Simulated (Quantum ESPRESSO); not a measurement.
## Be2C: optical spectrum from first principles

Aim: the dielectric function of Be2C, and the optical constants that follow from it. The cell comes from an older database entry, whose edges can differ from later determinations, mostly by under a per cent.

Program: Quantum ESPRESSO 7.5. Level of theory: DFT, PBE, plane waves with norm-conserving potentials (PseudoDojo), scalar-relativistic, independent-particle optical response without local fields and without the non-local commutator. Results are calculated unless marked as measured.

This account leaves out most program logs.

The database entry behind the starting cell differs from later determinations by our own check (0.1 to 0.3 % short, probably kX units), so it need not match the best structure at ambient conditions.

**1. The structure**

The structure is cubic, space group Fm-3m (No. 225). The conventional cell has a = 4.330 Å, b = 4.330 Å, c = 4.330 Å, α = 90.00°, β = 90.00°, γ = 90.00°. Nearest to C lie 8 Be at 1.87 Å. Be has 4 C at 1.87 Å nearest. Farther neighbours are not listed.

Structure file:

```cif
data_structure
_symmetry_space_group_name_H-M 'Fm-3m'
_symmetry_Int_Tables_number 225
_cell_length_a 4.3300
_cell_length_b 4.3300
_cell_length_c 4.3300
_cell_angle_alpha 90.000
_cell_angle_beta 90.000
_cell_angle_gamma 90.000
_cell_volume 81.18
loop_
_atom_site_label
_atom_site_type_symbol
_atom_site_symmetry_multiplicity
_atom_site_Wyckoff_symbol
_atom_site_fract_x
_atom_site_fract_y
_atom_site_fract_z
_atom_site_occupancy
C1 C 4 a 0.00000 0.00000 0.00000 1
Be1 Be 8 c 0.25000 0.25000 0.75000 1
```

**2. Ground state**

First the ground state: is it a metal or has it a gap?

This step: DFT, PBE, plane waves with norm-conserving potentials (PseudoDojo), scalar-relativistic, ground state (Quantum ESPRESSO 7.5).

scf.in

```
&control
  calculation = 'scf'
  prefix = 'x'
  outdir = './tmp'
  pseudo_dir = './'
  verbosity = 'high'
/
&system
  ibrav = 0
  nat = 3
  ntyp = 2
  ecutwfc = 90
  occupations = 'smearing'
  smearing = 'fd'
  degauss = 0.003675
  nbnd = 10
/
&electrons
  conv_thr = 1e-09
  electron_maxstep = 100
/
ATOMIC_SPECIES
  C 1.0 C.upf
  Be 1.0 Be.upf
CELL_PARAMETERS angstrom
  0.000000000000 2.165000000000 2.165000000000
  2.165000000000 0.000000000000 2.165000000000
  2.165000000000 2.165000000000 0.000000000000
ATOMIC_POSITIONS crystal
  C 0.000000000000 0.000000000000 0.000000000000
  Be 0.750000000000 0.750000000000 0.750000000000
  Be 0.250000000000 0.250000000000 0.250000000000
K_POINTS automatic
  9 9 9 0 0 0
```

Run with:

```bash
> mpirun -n 4 pw.x -nk 4 -in scf.in
```

The job ended after 6 s (4 MPI ranks of Intel Xeon Platinum 8175M at 2.50GHz (Skylake/Cascade Lake), shared host; peak memory 0.06 GiB).

Numbers from this step:

| Item | Value |
| --- | --- |
| total energy | -67.92 Ry |
| gap on the k-mesh | 1.319 eV |
| direct gap on the mesh | 4.173 eV |

There is a gap, 1.32 eV on this mesh (points off the mesh can give less), so no carriers' term is needed.

**3. Ground state with the final occupations**

With the gap or the metal settled, the ground state is repeated with the fitting occupations, and the later steps take its density.

Edit scf.in of step 2 so:

```diff
@@ -12,6 +12,3 @@
   ecutwfc = 90
-  occupations = 'smearing'
-  smearing = 'fd'
-  degauss = 0.003675
-  nbnd = 10
+  occupations = 'fixed'
 /
```

Run with:

```bash
> mpirun -n 4 pw.x -nk 4 -in scf.in
```

The job ended after 8.6 s (4 MPI ranks; peak memory 0.06 GiB; 31 s of CPU time).

**4. Bands on the whole mesh, 12×12×12**

The response needs many more empty bands than the density does.

This step: DFT, PBE, plane waves with norm-conserving potentials (PseudoDojo), scalar-relativistic, bands at fixed density (Quantum ESPRESSO 7.5).

nscf.in, as its differences from scf.in of step 3:

```diff
@@ -1,3 +1,3 @@
 &control
-  calculation = 'scf'
+  calculation = 'nscf'
   prefix = 'x'
@@ -5,3 +5,2 @@
   pseudo_dir = './'
-  verbosity = 'high'
 /
@@ -13,2 +12,5 @@
   occupations = 'fixed'
+  nbnd = 17
+  nosym = .true.
+  noinv = .true.
 /
@@ -17,2 +19,3 @@
   electron_maxstep = 100
+  diago_full_acc = .true.
 /
@@ -30,2 +33,2 @@
 K_POINTS automatic
-  9 9 9 0 0 0
+  12 12 12 0 0 0
```

Run with:

```bash
> mpirun -n 4 pw.x -nk 4 -in nscf.in
```

Elapsed: 3.3 min, on 4 MPI ranks; peak memory 0.06 GiB.

**5. Dielectric function**

The spectrum is a sum over vertical transitions between filled and empty bands at the fixed density, so many empty bands are needed.

This step: DFT, PBE, plane waves with norm-conserving potentials (PseudoDojo), scalar-relativistic, independent-particle optical response without local fields and without the non-local commutator (Quantum ESPRESSO 7.5).

epsilon.in

```
&inputpp
  prefix = 'x'
  outdir = './tmp'
  calculation = 'eps'
/
&energy_grid
  smeartype = 'gauss'
  intersmear = 0.3
  wmin = 0.0
  wmax = 22
  nw = 500
/
```

Run with:

```bash
> mpirun -n 4 epsilon.x -nk 4 -in epsilon.in
```

The job ended after 2.8 s (4 MPI ranks; peak memory 0.05 GiB; 9.4 s of CPU time).

This step gave:

* electronic dielectric constant ε∞, mean over x, y and z (by symmetry where fewer were run): 7.571
* main peak of Im epsilon, first axis: 7.299 eV

Some rows of epsi_x.dat:

```text
# energy grid [eV]     epsi_x  epsi_y  epsi_z
#
    0.176352705    0.006292211    0.006292211    0.006292212
    1.234468938    0.047170933    0.047170936    0.047170940
    2.292585170    0.106161907    0.106161913    0.106161920
    3.350701403    0.237302348    0.237302357    0.237302367
    4.408817635    1.147515344    1.147515356    1.147515370
    5.466933868    4.041423483    4.041423498    4.041423515
    6.525050100   11.121070812   11.121070832   11.121070853
    7.583166333   17.048741189   17.048741211   17.048741237
    8.641282565   11.324775276   11.324775303   11.324775333
    9.699398798    5.800938137    5.800938167    5.800938202
   10.757515030    5.482391562    5.482391598    5.482391639
   11.815631263    2.914390318    2.914390361    2.914390408
   12.873747495    1.931749173    1.931749223    1.931749278
   13.931863727    1.920352609    1.920352668    1.920352732
   14.989979960    1.054277209    1.054277278    1.054277353
   16.048096192    0.661429533    0.661429614    0.661429702
   17.106212425    0.544924185    0.544924283    0.544924387
   18.164328657    0.590759524    0.590759642    0.590759767
   19.222444890    0.318459373    0.318459520    0.318459671
   20.280561122    0.342194471    0.342194655    0.342194841
   21.338677355    0.265971513    0.265971750    0.265971982
```

The Im ε, any direction has structure finer than the step of the table below, so its rows give means over 1 eV, whole bins alone (the curve runs from 0 to 22 eV). Peaks (eV: height): 7.3: 28.6, 8.2: 21.4.

Values under the direct gap are tails of Lorentzian lines. The Im ε, any direction by photon energy; means over each step:

photon energy (eV), Im ε, any direction and a bar:
```
        1        0.0 
        2        0.1 
        3        0.2 
        4        0.7 #
        5        3.1 ####
        6        6.8 ##########
        7       21.4 ##############################
        8       18.2 #########################
        9        8.6 ############
       10        6.2 #########
       11        5.3 #######
       12        2.8 ####
       13        2.1 ###
       14        1.7 ##
       15        1.1 ##
       16        0.8 #
       17        0.6 #
       18        0.6 #
       19        0.3 
       20        0.4 
       21        0.3
```

The Re ε, any direction by photon energy:

```csv
photon energy (eV),"Re ε, any direction"
0,7.57
1,7.69
2,8.09
3,8.93
4,10.9
5,12.0
6,14.8
7,16.2
8,0.455
9,-5.54
10,-3.28
11,-4.05
12,-3.86
13,-2.68
14,-2.45
15,-1.70
16,-1.61
17,-1.15
18,-0.829
19,-0.612
20,-0.383
21,-0.232
22,-0.0769
```

The reflectivity at normal incidence, any direction has structure finer than the step of the table below, so its rows give means over 0.5 eV, whole bins alone (the curve runs from 0 to 22 eV). Peaks (eV: height): 7.41: 59.3, 8.73: 67.2, 11.82: 64.7, 14.46: 64.7, 16.05: 67.6, 16.97: 63.3, 18.74: 65.4.

The reflectivity at normal incidence, any direction by photon energy; means over each step:

```csv
photon energy (eV),"reflectivity at normal incidence, any direction (%)"
0.5,21.9
1.0,22.1
1.5,22.5
2.0,23.0
2.5,23.8
3.0,24.9
3.5,26.4
4.0,28.5
4.5,31.1
5.0,31.7
5.5,34.8
6.0,37.7
6.5,43.0
7.0,51.8
7.5,55.5
8.0,53.0
8.5,64.5
9.0,59.2
9.5,55.8
10.0,50.1
10.5,52.0
11.0,53.5
11.5,60.9
12.0,63.5
12.5,58.8
13.0,59.1
13.5,54.0
14.0,57.3
14.5,63.3
15.0,58.6
15.5,59.1
16.0,65.6
16.5,57.9
17.0,61.0
17.5,54.9
18.0,51.8
18.5,59.4
19.0,61.3
19.5,52.9
20.0,46.8
20.5,47.6
21.0,48.9
21.5,32.4
```

Table of refractive index n and extinction k by photon energy:

```csv
photon energy (eV),n,k
0,2.75,0
1,2.77,0.00672
2,2.84,0.0152
3,2.99,0.0295
4,3.30,0.103
5,3.49,0.432
6,3.92,0.765
7,4.76,2.54
8,3.01,2.93
9,1.37,2.73
10,1.40,2.29
11,1.02,2.26
12,0.628,2.06
13,0.555,1.73
14,0.555,1.66
15,0.390,1.36
16,0.271,1.30
17,0.256,1.10
18,0.332,0.969
19,0.215,0.812
20,0.285,0.682
21,0.215,0.527
22,0.353,0.449
```

The loss function −Im 1/ε at q → 0, any direction has structure finer than the step of the table below, so its rows give means over 0.5 eV, whole bins alone (the curve runs from 0 to 22 eV). Peaks (eV: height): 21.29: 3.31.

Values under the direct gap are tails of Lorentzian lines. The loss function −Im 1/ε at q → 0, any direction by energy loss; means over each step:

```csv
energy loss (eV),"loss function −Im 1/ε at q → 0, any direction"
0.5,3.1e-4
1.0,6.3e-4
1.5,9.6e-4
2.0,0.00132
2.5,0.00173
3.0,0.00222
3.5,0.00300
4.0,0.00617
4.5,0.0119
5.0,0.0192
5.5,0.0192
6.0,0.0232
6.5,0.0245
7.0,0.0286
7.5,0.0473
8.0,0.0538
8.5,0.0480
9.0,0.0822
9.5,0.0979
10.0,0.124
10.5,0.117
11.0,0.126
11.5,0.102
12.0,0.120
12.5,0.156
13.0,0.176
13.5,0.207
14.0,0.199
14.5,0.189
15.0,0.259
15.5,0.256
16.0,0.243
16.5,0.380
17.0,0.371
17.5,0.533
18.0,0.580
18.5,0.503
19.0,0.672
19.5,1.10
20.0,1.28
20.5,1.52
21.0,2.24
21.5,3.12
```

Optical constants at common wavelengths, from n + ik = √ε:

```csv
wavelength (nm),n,k,R (%),1/α
1550,2.77,0.005,22.0,23 µm
800,2.81,0.011,22.5,5.8 µm
633,2.84,0.015,23.0,3.4 µm
450,2.94,0.025,24.3,1.4 µm
405,3.00,0.031,25.0,1.0 µm
248,3.49,0.432,31.4,46 nm
193,4.33,1.167,41.8,13 nm
```

Below the direct gap, k and the depth come from the tails of the Lorentzian lines, not from transitions.

Rows near the edge hang on the gap, which this functional as a rule makes too small, and phonon-assisted absorption is left out.

**6. Summary of results**

```
electronic dielectric constant ε∞, mean over x, y and z (by symmetry where fewer were run) (independent particles) : 7.57
main peak of Im epsilon, first axis                                                                                : 7.30 eV
```

**Reading.** At this level (PBE, independent particles) Be2C has ε∞ = 7.57 and n = 2.77 at 1550 nm, and Im ε peaks at 7.3 eV. Distinct maxima of Im ε, read by a parabola through the highest points, lie at 7.30 eV (29), 8.20 eV (21) and 11.30 eV (5.8). Excitons and phonon-assisted transitions are missing, and so are local fields; PBE gaps are as a rule too small, which pulls the onset down and ε∞ up. epsilon.x leaves out the commutator of the non-local potential, so its intensities are off, as a rule too high. The sum runs over mesh points, so small or evenly spaced maxima can still be ripples of the mesh.

[Machine, clock, banner and «Message from routine» lines are left out of the logs.]

[Logs are printed without paths, hosts, clocks, repeated set-up lines and the standing remarks that a program may print on its own settings, such as how far it seeks lower states.]

[Hosts, paths, dates, database ids (printed as entryN), source tags and the programs' standing remarks are cut or masked in the printed files.]
